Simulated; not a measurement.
# MgTe: what the settings do to the optical spectrum, part 2 of 2

Aim: to see which settings the spectrum of MgTe depends on, and what each costs.

DFT, PBE, plane-wave PAW, default files, scalar-relativistic, independent-particle optical response without local fields.

So far. Step 5 (Scissors of 1.2 eV): ε∞ goes from 6.05 to 5.10, the least direct gap goes from 2.42 to 3.62 eV, the onset goes from 2.45 to 3.62 eV and the main peak goes from 4.63 to 5.83 eV, at about the same cost.

**6. Scissors of 1.6 eV (continued)**

The runs together. The Im ε by photon energy; read off at these points:

```
photon energy (eV)  base run  scissors of 1.6 eV
              2.00         0                   0
              2.50     0.361                   0
              3.00      1.07                   0
              3.50      2.02                   0
              4.00      7.46               0.111
              4.50      17.5               0.951
              4.65      21.7                1.13
              5.00      11.0                1.65
              5.50      6.44                7.39
              6.00      9.97                13.6
              6.25      9.21                21.7
              6.50      6.56                12.9
              7.00      4.05                6.47
              7.50      3.14                8.84
              8.00      2.48                7.50
              8.50      1.96                4.48
              9.00      1.34                3.06
              9.50      1.03                2.58
             10.00     0.944                2.05
             10.50     0.602                1.43
             11.00     0.485                1.10
             11.50     0.430               0.911
             12.00     0.443               0.652
             12.50     0.410               0.499
             13.00     0.408               0.432
             13.50     0.389               0.446
             14.00     0.323               0.413
```

ε∞ goes from 6.05 to 4.86, the least direct gap goes from 2.42 to 4.02 eV, the onset goes from 2.45 to 4.02 eV and the main peak goes from 4.63 to 6.23 eV, at about the same cost.

**7. Scissors of 2 eV**

input.yaml reads:

```yaml
crystal:
  lattice:
    - [0.0, 3.2319988239, 3.2319988239]
    - [3.2319988239, 0.0, 3.2319988239]
    - [3.2319988239, 3.2319988239, 0.0]
  atoms:
    - { symbol: Te, position: [0.25, 0.25, 0.25] }
    - { symbol: Mg, position: [0.0, 0.0, 0.0] }
kpoints:
  mp_grid: { grid: [7, 7, 7] }
scf:
  occupations: { method: fixed }
hamiltonian:
  xc: pbe
  pseudopotentials: { kind: paw }
output:
  optics:
    e_range: [0, 14]
    de: 0.05
    sigma: 0.1
    scissors: 2.0
    nscf_kmesh: { grid: [6, 6, 6] }
    bands: { spectra_wanted_up_to: 14 }
```

Started as:

```bash
$ dft run input.yaml --threads 4 --pin off --max-ram 8192MiB --backend cpu --events-out ev --progress --plain --runs-dir out
```

Numbers of over 12 decimals in the logs are rounded to 6 here.

The log of the run:

```text
[...]
Crystal: 2 atoms, lattice volume = 67.522 Å³
Basis set: ecut = 420 eV, 1363 PW (Γ)
Bands: 17, of which v1, the nominal top of the filled ones, is band 13 counted from 1 (12 counted from 0)
[...]
k-points: 20 of 343 (time reversal used)
[...]
SCF 1 converged in 8 iterations: F = -8905.520046 eV  dr2 = 3.25e-13
[...]
SCF converged after 8 iterations
Free energy (F): -8905.520046 eV
[...]
Fermi energy:    4.299878 eV
[...]
(head of the table of spectra)
# eps_inf(xx yy zz) = 4.649115 4.649115 4.649115
# eps_inf_bands = all
# eps_inf_summed_bands(xx yy zz) = 4.585667 4.585667 4.585667
# eps_inf_completed(xx yy zz) = 4.649115 4.649115 4.649115
# k_sum = mesh_cells
# eps2_relative_error = 0.0035
# eps_inf_relative_error = 0.0038
# f_sum_n_eff(xx yy zz) = 10.357484 10.357484 10.357484 of n_electrons = 26.000000
# f_sum_n_eff_momentum_only(xx yy zz) = 7.451799 7.451799 7.451799
# n_bands = 30
# n_bands_set_by = photon_energy
# valid_up_to_ev = 19.765214
# evaluated_top_ev = 99.200000
# all_electron_strengths = true
# band_completion = completed
# lanczos_steps = 8
# wanted_up_to_ev = 14.000000
# change_inside_cells = 0.0003 (estimated)
```

Wall time 14 s (4 threads of AMD EPYC (Zen 3), shared host); peak memory 0.59 GiB.

This step gave:

| Item | Value |
| --- | --- |
| electronic dielectric constant ε∞, mean over x, y and z (by symmetry where fewer were run) | 4.649 |
| absorption onset, first axis (α over 10⁴ cm⁻¹, or the direct gap if that lies higher) | 4.420 eV |
| main peak of Im epsilon, first axis | 6.625 eV |
| least direct gap on the mesh | 4.420 eV |
| bands summed | 30 |
| spectra valid up to | 19.77 eV |
| electrons in the f-sum | 10.36 |

The runs together. The Im ε by photon energy; read off at these points:

```
photon energy (eV)  base run  scissors of 2 eV
              2.00         0                 0
              2.50     0.361                 0
              3.00      1.07                 0
              3.50      2.02                 0
              4.00      7.46                 0
              4.50      17.5             0.361
              4.65      21.7             0.658
              5.00      11.0              1.07
              5.50      6.44              2.02
              6.00      9.97              7.46
              6.50      6.56              17.5
              6.65      5.78              21.7
              7.00      4.05              11.0
              7.50      3.14              6.44
              8.00      2.48              9.97
              8.50      1.96              6.56
              9.00      1.34              4.05
              9.50      1.03              3.14
             10.00     0.944              2.48
             10.50     0.602              1.96
             11.00     0.485              1.34
             11.50     0.430              1.03
             12.00     0.443             0.945
             12.50     0.410             0.602
             13.00     0.408             0.485
             13.50     0.389             0.430
             14.00     0.323             0.443
```

ε∞ goes from 6.05 to 4.65, the least direct gap goes from 2.42 to 4.42 eV, the onset goes from 2.45 to 4.42 eV and the main peak goes from 4.63 to 6.63 eV, at about the same cost.

**8. The ladder**

Times are for 4 threads of AMD EPYC (Zen 3), shared host. The runs compared:

```csv
no.,run,least direct gap on the mesh (eV),"absorption onset, first axis (α over 10⁴ cm⁻¹, or the direct gap if that lies higher) (eV)","electronic dielectric constant ε∞, mean over x, y and z (by symmetry where fewer were run)","main peak of Im epsilon, first axis (eV)",time,memory (GiB)
1,spectrum,2.420,2.451,6.053,4.625,13 s,0.61
2,scissors of 0.4 eV,2.820,2.837,5.685,5.025,15 s,0.61
3,scissors of 0.8 eV,3.220,3.226,5.371,5.425,13 s,0.61
4,scissors of 1.2 eV,3.620,3.620,5.099,5.825,13 s,0.61
5,scissors of 1.6 eV,4.020,4.020,4.860,6.225,15 s,0.6
6,scissors of 2 eV,4.420,4.420,4.649,6.625,14 s,0.59
```

**9. What came out**

```yaml
electronic_dielectric_constant_eps_infinity_mean_over_x_y_and_z_by_symmetry_where_fewer_were_run_independent_particles: 6.05
absorption_onset_first_axis_alpha_over_1e4_cm_minus1_or_the_direct_gap_if_that_lies_higher: 2.45 eV
main_peak_of_im_epsilon_first_axis: 4.63 eV
photocurrent_from_vertical_transitions_in_a_film_500_nm_thick_on_a_perfect_mirror_two_passes_am1p5g_no_front_reflection_all_carriers_collected: 6.63 mA/cm²
```

What this shows: ε∞ moves most in “scissors of 2 eV” (-23 %), “scissors of 1.6 eV” (-20 %) and “scissors of 1.2 eV” (-16 %). The absorption coefficient passes 10⁴ cm⁻¹ at 2.45 eV, inside the visible range. Across the runs of step 8 the least direct gap on the mesh runs from 2.42 eV (spectrum) to 4.42 eV (scissors of 2 eV). Excitons and phonon-assisted transitions are missing, and so are local fields; PBE gaps are as a rule too small, which pulls the onset down and ε∞ up. In the base run ε includes the program's bounded estimate of what the bands above those summed add. Spin-orbit coupling is left out although heavy atoms are present.

[Logs are printed without paths, hosts, clocks, repeated set-up lines and the standing remarks that a program may print on its own settings, such as how far it seeks lower states.]

[Hosts, paths, dates, database ids (printed as entryN), source tags and the programs' standing remarks are cut or masked in the printed files.]
